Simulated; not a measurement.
# How many bands does the GW gap of CrPbO4 (Crocoite) need?

Aim: see how the G0W0 gap of CrPbO4 (Crocoite) on LDA moves with empty bands and screening cutoff, and what each rung costs.

Main program and level: unnamed code; G0W0 on LDA, plane waves, PAW.

### Step 1. The structure

It takes space group P2_1/c (No. 14, monoclinic). Conventional cell: a = 6.790 Å, b = 7.430 Å, c = 8.718 Å, α = 90.00°, β = 127.10°, γ = 90.00°. Nearest to Cr lie 4 O at 1.63 to 1.66 Å. Nearest to Pb lie 6 O at 2.46 to 2.73 Å. O has 1 Cr at 1.66 Å and 2 Pb at 2.46 to 2.54 Å nearest. Nearest to O lie 1 Cr at 1.64 Å and 1 Pb at 2.47 Å. Nearest to O lie 1 Cr at 1.64 Å and 1 Pb at 2.53 Å. O has 1 Cr at 1.63 Å and 2 Pb at 2.56 to 2.73 Å nearest. Farther neighbours and most contacts between anions are not listed.

Geometry: measured cell, ions relaxed with LDA. The runs that relaxed it are not among those shown. Spin-orbit coupling is left out unless a step names it.

### Step 2. 680 empty bands, screening to 90 eV

Now the one-shot GW correction: screening in the RPA, then the self-energy of the levels asked for. This step takes hard PAW files.

Input file input.yaml:

```yaml
crystal:
  lattice:
    - [6.79, 0.0, 0.0]
    - [0.0, 7.43, 0.0]
    - [-5.2586571924, 0.0, 6.9533725059]
  atoms:
    - { symbol: Cr, position: [0.6827455781, 0.1648256637, 0.7987421291] }
    - { symbol: Cr, position: [0.3172544219, 0.6648256637, 0.7012578709] }
    - { symbol: Cr, position: [0.3172544219, 0.8351743363, 0.2012578709] }
    - { symbol: Cr, position: [0.6827455781, 0.3351743363, 0.2987421291] }
    - { symbol: Pb, position: [0.1871410961, 0.1341125341, 0.7842370291] }
    - { symbol: Pb, position: [0.8128589039, 0.6341125341, 0.7157629709] }
    - { symbol: Pb, position: [0.8128589039, 0.8658874659, 0.2157629709] }
    - { symbol: Pb, position: [0.1871410961, 0.3658874659, 0.2842370291] }
    - { symbol: O, position: [0.6494316439, 0.0945511798, 0.9623487129] }
    - { symbol: O, position: [0.3505683561, 0.5945511798, 0.5376512871] }
    - { symbol: O, position: [0.3505683561, 0.9054488202, 0.0376512871] }
    - { symbol: O, position: [0.6494316439, 0.4054488202, 0.4623487129] }
    - { symbol: O, position: [0.8549356126, 0.3467126587, 0.8754310506] }
    - { symbol: O, position: [0.1450643874, 0.8467126587, 0.6245689494] }
    - { symbol: O, position: [0.1450643874, 0.6532873413, 0.1245689494] }
    - { symbol: O, position: [0.8549356126, 0.1532873413, 0.3754310506] }
    - { symbol: O, position: [0.1828208078, 0.5129152685, 0.7454805302] }
    - { symbol: O, position: [0.8171791922, 1.0129152685, 0.7545194698] }
    - { symbol: O, position: [0.8171791922, 0.4870847315, 0.2545194698] }
    - { symbol: O, position: [0.1828208078, -0.0129152685, 0.2454805302] }
    - { symbol: O, position: [0.4038137271, 0.2105375638, 0.6106746281] }
    - { symbol: O, position: [0.5961862729, 0.7105375638, 0.8893253719] }
    - { symbol: O, position: [0.5961862729, 0.7894624362, 0.3893253719] }
    - { symbol: O, position: [0.4038137271, 0.2894624362, 0.1106746281] }
kpoints:
  mp_grid: { grid: [4, 2, 2] }
hamiltonian:
  xc: lda
  pseudopotentials: { kind: paw, source: dft }
scf:
  occupations: { method: fixed }
gw:
  n_empty_bands: 680
  ecut_chi: 90.0
  qp_bands: [v4, c4]
  qp_kpoints: band_edges
  screening: { model: contour_deformation }
```

Command:

```console
$ dft run input.yaml --threads 16 --pin off --max-ram 82944MiB --backend cuda --events-out ev --progress --plain --runs-dir out --devices 1 --max-vram 78GiB
```

Numbers of over 12 decimals in the logs are rounded to 6 here.

Output:

```text
GPUs: using 1 of 1 available (devices: 1).
Engine: dft, aarch64-unknown-linux-gnu
Pseudopotentials: kind: paw
Pseudopotential: Cr, paw, valence charge 14, recommended cutoff 930 eV (normal), Cr.paw
Pseudopotential: Pb, paw, valence charge 22, recommended cutoff 580 eV (normal), Pb.paw
Pseudopotential: O, paw, valence charge 6, recommended cutoff 930 eV (normal), O.paw
Functional definition: SPW92
  exchange = slater_x
  correlation = pw_c
[...]
Crystal: 24 atoms, lattice volume = 350.796 Å³
Basis set: ecut = 930 eV, 22609 PW (Γ)
Bands: 144, of which v1, the nominal top of the filled ones, is band 120 counted from 1 (119 counted from 0)
Symmetry: 4 space group operations
Space group: P21/c (ITA 14), of the structure as read, at distance tolerance 7.1e-5 Å
k-points: 12 of 16
Non-local potential: Cr, projectors of the file, l = 0: 3, l = 1: 2, l = 2: 3, l = 3: 1
Non-local potential: Pb, projectors of the file, l = 0: 3, l = 1: 3, l = 2: 3, l = 3: 2
Non-local potential: O, projectors of the file, l = 0: 2, l = 1: 2, l = 2: 1
PAW form: soft (Blöchl's): semilocal exchange-correlation on the pseudo side does not see the compensation charge
PAW frozen core: Cr, regenerated for the run's functional, and the local potential with it (the file was generated under x = pbe(κ = 0.804, μ = 0.219515), c = pbe(β = 0.066725))
PAW frozen core: Pb, regenerated for the run's functional, and the local potential with it (the file was generated under x = pbe(κ = 0.804, μ = 0.219515), c = pbe(β = 0.066725))
PAW frozen core: O, regenerated for the run's functional, and the local potential with it (the file was generated under x = pbe(κ = 0.804, μ = 0.219515), c = pbe(β = 0.066725))
PAW one-centre angular grid: Cr, 590 points (default); XC on 64 Gauss nodes
PAW one-centre angular grid: Pb, 590 points (default); XC on 64 Gauss nodes
PAW one-centre angular grid: O, 110 points (default); XC on 64 Gauss nodes
Initial density: superposition of atomic densities (chi_scale 0.1, normalization cell, long waves kept (reshape's long-wave potential 0.02 eV rms))
Initial wavefunctions: pseudopotential atomic-orbital guess
[...]
Functional: x = slater, c = lda
SCF iter   1: F=—  HF=-82125.326860 eV  |F-HF|=—  |Δ(HF+E_count)|=         —  Δρ=7.53e-2  dr2=1.64e1  ethr=3.10e-3  ⟨swp⟩=4.0  Hψ=5093  notcnv=0  defer=200
preconditioner: auto → Resta (q_TF=auto, 2.561 Å⁻¹)  ε∞=5.4  [insulator: Δε(μ)=2.376 eV  Ē_g=12.495 eV  n_scr=104 (ndim 8)  ℏωp=26.3 eV  f_vac=0.041  ε∞_Penn≈5.4]
SCF iter   2: F=—  HF=-82125.268467 eV  |F-HF|=—  |Δ(HF+E_count)|=   5.84e-2  Δρ=9.95e-2  dr2=3.80e1  ethr=3.10e-3  ⟨swp⟩=3.0  Hψ=3342  notcnv=0  defer=234  recentre
SCF iter   3: F=—  HF=-82122.704151 eV  |F-HF|=—  |Δ(HF+E_count)|=    2.56e0  Δρ=4.35e-2  dr2=5.34e0  ethr=3.10e-3  ⟨swp⟩=3.4  Hψ=2926  notcnv=0  defer=236
SCF iter   4: F=—  HF=-82121.548462 eV  |F-HF|=—  |Δ(HF+E_count)|=    1.16e0  Δρ=1.19e-2  dr2=3.28e-1  ethr=2.23e-3  ⟨swp⟩=3.0  Hψ=3027  notcnv=0  defer=193
SCF iter   5: F=—  HF=-82121.491403 eV  |F-HF|=—  |Δ(HF+E_count)|=   5.71e-2  Δρ=4.28e-3  dr2=5.90e-2  ethr=1.37e-4  ⟨swp⟩=2.2  Hψ=2599  notcnv=0  defer=259
SCF iter   6: F=—  HF=-82121.486959 eV  |F-HF|=—  |Δ(HF+E_count)|=   4.44e-3  Δρ=1.54e-3  dr2=7.93e-3  ethr=2.46e-5  ⟨swp⟩=2.0  Hψ=2238  notcnv=0  defer=264
[...]
SCF iter  12: F=—  HF=-82121.488398 eV  |F-HF|=—  |Δ(HF+E_count)|=   3.31e-8  Δρ=2.34e-5  dr2=2.05e-6  ethr=1.16e-9  ⟨swp⟩=2.0  Hψ=2561  notcnv=0  defer=192
SCF iter  13: F=—  HF=-82121.488397 eV  |F-HF|=—  |Δ(HF+E_count)|=   2.32e-7  Δρ=9.83e-6  dr2=3.26e-7  ethr=8.55e-10  ⟨swp⟩=2.0  Hψ=2170  notcnv=0  defer=192
SCF iter  14: F=-82121.488397 eV  HF=-82121.488397 eV  |F-HF|=1.69e-8  |Δ(HF+E_count)|=   7.06e-9  Δρ=3.15e-6  dr2=3.65e-8  ethr=4.17e-11  ⟨swp⟩=9.8  Hψ=5220  notcnv=0
SCF 1 converged in 14 iterations: F = -82121.488397 eV  dr2 = 3.65e-8
  greatest PAW one-centre occupation: 1.000 electrons in one spin orbital (limit 2), on the Pb atom at site 7 (counted from 0), in its partial waves of l = 0
[...]
NSCF: frozen V_eff on 12 k-points
[...]
SCF converged after 14 iterations
[...]
5   117      5.6770   -25.3645     4.5201   -20.6931  0.7006     5.5251     5.5257  root
     5   118      5.7241   -24.9678     4.1984   -20.6411  0.7070     5.5954     5.5958  root
     5   119      5.8729   -23.8722     3.0655   -20.7943  0.7307     5.8605     5.8605  root
     5   120      6.0021   -24.0458     3.1260   -20.9201  0.7282     6.0024     6.0024  root
     5   121      8.5479   -18.4121    -4.9248   -24.9796  0.7128    10.2861    10.1906  root
     5   122      8.5885   -18.6876    -5.1055   -25.4861  0.7076    10.3904    10.2814  root ?
     5   123      8.7045   -18.9983    -5.1860   -25.8946  0.7021    10.5363    10.4148  root ?
     5   124      8.7666   -18.7072    -5.1973   -25.5912  0.7031    10.5725    10.4533  root ?
     6   117      5.7025   -25.1812     4.3604   -20.6791  0.7039     5.5604     5.5608  root
     6   118      5.7025   -25.1812     4.3604   -20.6791  0.7039     5.5604     5.5608  root
     6   119      5.9133   -24.2214     3.1749   -21.0465  0.7274     5.9135     5.9135  root
     6   120      5.9133   -24.2214     3.1749   -21.0465  0.7274     5.9135     5.9135  root
     6   121      8.5991   -18.5459    -5.0372   -25.2551  0.7099    10.3759    10.2710  root ?
     6   122      8.5991   -18.5459    -5.0372   -25.2551  0.7099    10.3759    10.2710  root ?
     6   123      8.7747   -18.8181    -5.1089   -25.6149  0.7035    10.5798    10.4625  root ?
     6   124      8.7747   -18.8181    -5.1089   -25.6149  0.7035    10.5798    10.4625  root ?
     7   117      5.6504   -24.9623     4.1762   -20.6678  0.7072     5.5318     5.5321  root
     7   118      5.6504   -24.9623     4.1762   -20.6678  0.7072     5.5318     5.5321  root
     7   119      5.9002   -24.0870     3.3308   -20.7144  0.7249     5.8584     5.8585  root
     7   120      5.9002   -24.0870     3.3308   -20.7144  0.7249     5.8584     5.8585  root
     7   121      8.5788   -18.4719    -5.0793   -25.2260  0.7102    10.3599    10.2536  root ?
     7   122      8.5788   -18.4719    -5.0793   -25.2260  0.7102    10.3599    10.2536  root ?
     7   123      8.7469   -18.8518    -5.1332   -25.6760  0.7031    10.5549    10.4379  root ?
     7   124      8.7469   -18.8518    -5.1332   -25.6760  0.7031    10.5549    10.4379  root ?
     8   117      5.5655   -25.4078     4.5439   -20.7258  0.7009     5.4269     5.4274  root
     8   118      5.6742   -24.4416     3.6327   -20.7300  0.7195     5.5952     5.5954  root
     8   119      6.0577   -25.0627     3.9196   -21.0616  0.7141     5.9760     5.9762  root
     8   120      6.2186   -23.4719     2.7752   -20.6904  0.7430     6.2122     6.2122  root
     8   121      8.0655   -17.9944    -5.0016   -24.6712  0.7234     9.8254     9.7408  root
     8   122      8.5388   -18.0760    -5.1993   -24.9591  0.7133    10.3259    10.2226  root ?
     8   123      8.5817   -18.5080    -5.2035   -25.4231  0.7080    10.4053    10.2934  root ?
     8   124      8.5820   -18.0826    -5.1832   -24.9416  0.7134    10.3618    10.2577  root ?
     9   117      5.7241   -25.2744     4.3901   -20.7432  0.7036     5.5824     5.5829  root
     9   118      5.7241   -25.2744     4.3901   -20.7432  0.7036     5.5824     5.5829  root
     9   119      6.2600   -23.7523     2.8376   -20.9361  0.7378     6.2812     6.2813  root
     9   120      6.2600   -23.7523     2.8376   -20.9361  0.7378     6.2812     6.2813  root
     9   121      8.3373   -18.2584    -5.0474   -24.9806  0.7168    10.1070    10.0120  root
     9   122      8.3373   -18.2584    -5.0474   -24.9806  0.7168    10.1070    10.0120  root
     9   123      8.6530   -18.2096    -5.1739   -25.0603  0.7106    10.4374    10.3297  root ?
     9   124      8.6530   -18.2096    -5.1739   -25.0603  0.7106    10.4374    10.3297  root ?
    10   117      5.7771   -24.9862     4.0715   -20.8112  0.7091     5.6733     5.6736  root
    10   118      5.7771   -24.9862     4.0715   -20.8112  0.7091     5.6733     5.6736  root
    10   119      6.0236   -24.2415     3.2630   -20.9476  0.7298     5.9927     5.9927  root
    10   120      6.0236   -24.2415     3.2630   -20.9476  0.7298     5.9927     5.9927  root
    10   121      8.3410   -18.2985    -5.1105   -25.0958  0.7157    10.1261    10.0277  root
    10   122      8.3410   -18.2985    -5.1105   -25.0958  0.7157    10.1261    10.0277  root
    10   123      8.6535   -18.3582    -5.1736   -25.2134  0.7092    10.4450    10.3351  root ?
    10   124      8.6535   -18.3582    -5.1736   -25.2134  0.7092    10.4450    10.3351  root ?
    11   117      5.5998   -24.9457     4.0878   -20.7509  0.7084     5.4926     5.4929  root
    11   118      5.5998   -24.9457     4.0878   -20.7509  0.7084     5.4926     5.4929  root
    11   119      6.1519   -23.7283     2.9584   -20.7678  0.7349     6.1498     6.1498  root
    11   120      6.1519   -23.7283     2.9584   -20.7678  0.7349     6.1498     6.1498  root
    11   121      8.4722   -18.4472    -5.1132   -25.2464  0.7121    10.2603    10.1580  root ?
    11   122      8.4722   -18.4472    -5.1132   -25.2464  0.7121    10.2603    10.1580  root ?
    11   123      8.5212   -18.3751    -5.0595   -25.1117  0.7119    10.3000    10.1983  root ?
    11   124      8.5212   -18.3751    -5.0595   -25.1117  0.7119    10.3000    10.1983  root ?
```

Run time: 66 s. Hardware: 1 × NVIDIA GB200 (shared by 2 runs) with 16 threads of Arm Neoverse V2, shared host; peak memory 8.2 GiB; 2.9 min of CPU time.

This step gave:

- bands summed: 800
- RPA ε∞ on this mesh (eigenvalues): 4.610, 4.955, 6.031
- plane waves in the screening matrix: 685
- q-points in the mesh: 16
- G0W0 gap on the mesh: 3.460 eV
- k of the valence top: -0.5, 0, -0.5
- k of the conduction bottom: -0.5, 0, 0
- starting gap on the mesh: 1.806 eV
- Z at the valence top: 0.7378
- Z at the conduction bottom: 0.7234
- least direct G0W0 gap on the computed points: 3.529 eV

The gap on the mesh goes from 1.81 eV to 3.46 eV, a correction of +1.65 eV. Between the two edge states, bare exchange in place of the xc potential would open the gap by 9.49 eV, and correlation takes back 7.84 eV.

### Step 3. 1463 empty bands, screening to 150 eV

Another rung: the empty bands reach about as high as the screening cutoff, so the two stay in balance.

Edit input.yaml of step 2 so:

```diff
@@ -38,4 +38,4 @@
 gw:
-  n_empty_bands: 680
-  ecut_chi: 90.0
+  n_empty_bands: 1463
+  ecut_chi: 150.0
   qp_bands: [v4, c4]
```

Output:

```text
GPUs: using 1 of 1 available (devices: 1).
[...]
Crystal: 24 atoms, lattice volume = 350.796 Å³
Basis set: ecut = 930 eV, 22609 PW (Γ)
Bands: 144, of which v1, the nominal top of the filled ones, is band 120 counted from 1 (119 counted from 0)
Symmetry: 4 space group operations
[...]
k-points: 12 of 16
[...]
SCF iter   1: F=—  HF=-82125.326860 eV  |F-HF|=—  |Δ(HF+E_count)|=         —  Δρ=7.53e-2  dr2=1.64e1  ethr=3.10e-3  ⟨swp⟩=4.0  Hψ=5093  notcnv=0  defer=200
[...]
SCF iter   6: F=—  HF=-82121.486959 eV  |F-HF|=—  |Δ(HF+E_count)|=   4.44e-3  Δρ=1.54e-3  dr2=7.93e-3  ethr=2.46e-5  ⟨swp⟩=2.0  Hψ=2238  notcnv=0  defer=264
[...]
SCF iter  12: F=—  HF=-82121.488398 eV  |F-HF|=—  |Δ(HF+E_count)|=   3.31e-8  Δρ=2.34e-5  dr2=2.05e-6  ethr=1.16e-9  ⟨swp⟩=2.0  Hψ=2561  notcnv=0  defer=192
[...]
SCF iter  14: F=-82121.488397 eV  HF=-82121.488397 eV  |F-HF|=1.69e-8  |Δ(HF+E_count)|=   7.06e-9  Δρ=3.15e-6  dr2=3.65e-8  ethr=4.17e-11  ⟨swp⟩=9.8  Hψ=5220  notcnv=0
SCF 1 converged in 14 iterations: F = -82121.488397 eV  dr2 = 3.65e-8
[...]
NSCF: frozen V_eff on 12 k-points
[...]
SCF converged after 14 iterations
[...]
4   124      8.7784   -18.6665    -5.4138   -25.4698  0.6986    10.2364    10.1678  root
     5   117      5.6770   -25.3645     4.2845   -20.6931  0.6952     5.2863     5.2901  root
     5   118      5.7241   -24.9678     3.9592   -20.6411  0.7018     5.3534     5.3567  root
     5   119      5.8729   -23.8722     2.8049   -20.7943  0.7260     5.5984     5.5999  root
     5   120      6.0021   -24.0458     2.8627   -20.9201  0.7233     5.7377     5.7391  root
     5   121      8.5479   -18.4121    -5.2125   -24.9796  0.7076     9.9592     9.9030  root
     5   122      8.5885   -18.6876    -5.3903   -25.4861  0.7023    10.0599     9.9968  root
     5   123      8.7045   -18.9983    -5.4668   -25.8946  0.6969    10.2022    10.1340  root
[...]
11   121      8.4722   -18.4472    -5.3993   -25.2464  0.7067     9.9311     9.8720  root
    11   122      8.4722   -18.4472    -5.3993   -25.2464  0.7067     9.9311     9.8720  root
    11   123      8.5212   -18.3751    -5.3452   -25.1117  0.7066     9.9714     9.9126  root
    11   124      8.5212   -18.3751    -5.3452   -25.1117  0.7066     9.9714     9.9126  root
```

Run time: 2.6 min. Hardware: 1 × NVIDIA GB200 (shared by 2 runs) with 16 threads; peak memory 14 GiB.

This step gave:

```yaml
bands_summed: 1583
rpa_eps_infinity_on_this_mesh_eigenvalues: 4.581, 4.916, 5.986
plane_waves_in_the_screening_matrix: 1459
q_points_in_the_mesh: 16
g0w0_gap_on_the_mesh: 3.450 eV
k_of_the_valence_top: -0.5, 0, -0.5
k_of_the_conduction_bottom: -0.5, 0, 0
starting_gap_on_the_mesh: 1.806 eV
z_at_the_valence_top: 0.7331
z_at_the_conduction_bottom: 0.7185
least_direct_g0w0_gap_on_the_computed_points: 3.519 eV
```

Against the run with 4×2×2 mesh, 680 empty bands, screening to 90 eV, hard PAW files, the gap moves by −0.009 eV.

### Step 4. 2961 empty bands, screening to 240 eV

Edit input.yaml of step 3 so:

```diff
@@ -38,4 +38,4 @@
 gw:
-  n_empty_bands: 1463
-  ecut_chi: 150.0
+  n_empty_bands: 2961
+  ecut_chi: 240.0
   qp_bands: [v4, c4]
```

Output:

```text
GPUs: using 1 of 1 available (devices: 1).
[...]
Crystal: 24 atoms, lattice volume = 350.796 Å³
Basis set: ecut = 930 eV, 22609 PW (Γ)
Bands: 144, of which v1, the nominal top of the filled ones, is band 120 counted from 1 (119 counted from 0)
Symmetry: 4 space group operations
[...]
k-points: 12 of 16
[...]
5   122      8.5885   -18.6876    -5.6211   -25.4861  0.6980     9.8061     9.7659  root
     5   123      8.7045   -18.9983    -5.6997   -25.8946  0.6927     9.9441     9.9010  root
[...]
11   121      8.4722   -18.4472    -5.6288   -25.2464  0.7022     9.6805     9.6425  root
    11   122      8.4722   -18.4472    -5.6288   -25.2464  0.7022     9.6805     9.6425  root
    11   123      8.5212   -18.3751    -5.5745   -25.1117  0.7021     9.7211     9.6832  root
    11   124      8.5212   -18.3751    -5.5745   -25.1117  0.7021     9.7211     9.6832  root
[key lines of the parts left out:]
SCF converged after 14 iterations
```

It took 6.6 min on 1 × NVIDIA GB200 (shared by 2 runs) with 16 threads; peak memory 30 GiB.

This step gave:

```yaml
bands_summed: 3081
rpa_eps_infinity_on_this_mesh_eigenvalues: 4.571, 4.903, 5.968
plane_waves_in_the_screening_matrix: 2963
g0w0_gap_on_the_mesh: 3.459 eV
k_of_the_valence_top: -0.5, 0, -0.5
k_of_the_conduction_bottom: -0.5, 0, 0
starting_gap_on_the_mesh: 1.806 eV
least_direct_g0w0_gap_on_the_computed_points: 3.526 eV
```

Against the run with 4×2×2 mesh, 1463 empty bands, screening to 150 eV, hard PAW files, the gap moves by +0.009 eV.

[end of part 1 of 2]

[Paths, hosts, dates, memory and timing lines, banners, echoed tables and standing remarks are left out of the program output.]

[Logs are printed without paths, hosts, clocks, repeated set-up lines and the standing remarks that a program may print on its own settings, such as how far it seeks lower states.]

[Runs of the session that timed out or met a known fault of the program may be left out.]

[Cells called generated may have been cut or substituted from an entry of the Crystallography Open Database or the Materials Project.]

[Hosts, paths, dates, database ids (printed as entryN), source tags and the programs' standing remarks are cut or masked in the printed files.]
